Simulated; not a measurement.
In doubt: masses and optical values from hybrid runs of this build are listed as unsure (in some of the runs), which bears on the screening that GW takes from such a start.

Two G0W0 runs on BaSrYSbO6 (F-43m).

```
Ba Sr Y Sb O
1.0
     0.00000    4.23260    4.23260
     4.23260    0.00000    4.23260
     4.23260    4.23260    0.00000
Ba Sr Y Sb O
1 1 1 1 6
Cartesian
  2.1163 2.1163 2.1163
  6.3489 6.3489 6.3489
  4.2326 4.2326 4.2326
  0.0000 0.0000 0.0000
  2.0055 4.2326 4.2326
  6.4597 4.2326 4.2326
  4.2326 4.2326 6.4597
  4.2326 4.2326 2.0055
  4.2326 2.0055 4.2326
  4.2326 6.4597 4.2326
```

The cell and positions are those that the Materials Project relaxed with its own functionals (PBE, PBE+U or r2SCAN), kept fixed. Spin-orbit coupling is left out unless a run names it.

The first (start PBE, 4×4×4 mesh, 831 empty bands, screening to 180 eV, PAW set soft_1 files; 1 × NVIDIA H100 80GB HBM3 (shared by 6 runs) with 2 threads of AMD EPYC 7R13 (Zen 3), shared host) gave, on its mesh: starting gap 3.57 eV, G0W0 gap 5.25 eV, RPA ε∞ (mean) 3.94, 79 s.

The second gave: starting gap 5.94 eV, G0W0 gap 6.23 eV, RPA ε∞ (mean) 3.09, 2.1 min.

Q: What was changed in the input? Choose among start, files, mesh, bands and cutoff, frequency model or another key.

Changed: start from PBE to PBE0. A jump of this size in the start, with ε∞ moving the other way, marks another functional. Other changes could give like numbers; this is the one that was made.

Limits: not at the basis limit; no spin-orbit coupling.

[Paths, hosts, dates, memory and timing lines, banners, echoed tables and standing remarks are left out of the program output.]

[Logs are printed without paths, hosts, clocks, repeated set-up lines and the standing remarks that a program may print on its own settings, such as how far it seeks lower states.]

[Runs of the session that timed out or met a known fault of the program may be left out.]

[Cells called generated may have been cut or substituted from an entry of the Crystallography Open Database or the Materials Project.]

[Hosts, paths, dates, database ids (printed as entryN), source tags and the programs' standing remarks are cut or masked in the printed files.]
